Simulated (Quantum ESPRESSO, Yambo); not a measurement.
Two runs on SiC (F-43m).

Symmetry: F-43m, No. 216, cubic system. The conventional cell has a = 4.358 Å, b = 4.358 Å, c = 4.358 Å, α = 90.00°, β = 90.00°, γ = 90.00°. Nearest to Si lie 4 C at 1.89 Å. Nearest to C lie 4 Si at 1.89 Å. Farther neighbours are not listed.

```xyz
2
Lattice="0.0000 2.1790 2.1790 2.1790 0.0000 2.1790 2.1790 2.1790 0.0000" Properties=species:S:1:pos:R:3 pbc="T T T"
Si    0.0000    0.0000    0.0000
C     1.0895    1.0895    1.0895
```

The cell and positions come from the Crystallography Open Database and are kept as given unless a step says otherwise.

The first (Yambo, G0W0 on PBE, norm-conserving files, 4×4×4 mesh, 50 bands, screening to 129.3 eV, Godby-Needs plasmon pole) moved the gap on the mesh from 1.36 eV to 1.97 eV.

What gap does the second give (Yambo, evGW on PBE, norm-conserving files, 4×4×4 mesh, 50 bands, screening to 129.3 eV, Godby-Needs plasmon pole, carried to self-consistency)?

2.25 eV, that is +0.29 eV from the first. Updating W too weakens the screening and widens the gap further.

The 4×4×4 mesh is coarse for this cell, which bears on the long-range parts of exchange and screening.

Measured cost of this study's runs, whether or not they are used above (PBE, SiC, 2 atoms, cutoff 74 Ry), all on 4 MPI ranks of Arm Neoverse V1, shared host:

| program | run | k-mesh | bands | runs | wall time |
| --- | --- | --- | --- | --- | --- |
| Quantum ESPRESSO's pw.x | SCF | 8×8×8 | – | 1 | 2 s |
| Quantum ESPRESSO's pw.x | states at fixed density | 4×4×4 | 50 | 1 | 1.4 s |

Each time is that of one step. Some steps read the files of earlier runs, which need not all be listed here.

[Paths, hosts, dates, memory and timing lines, banners, echoed tables and standing remarks are left out of the program output.]

[Logs are printed without paths, hosts, clocks, repeated set-up lines and the standing remarks that a program may print on its own settings, such as how far it seeks lower states.]

[Runs of the session that timed out or met a known fault of the program may be left out.]

[Hosts, paths, dates, database ids (printed as entryN), source tags and the programs' standing remarks are cut or masked in the printed files.]

[This study's Quantum ESPRESSO runs used version 7.5.]
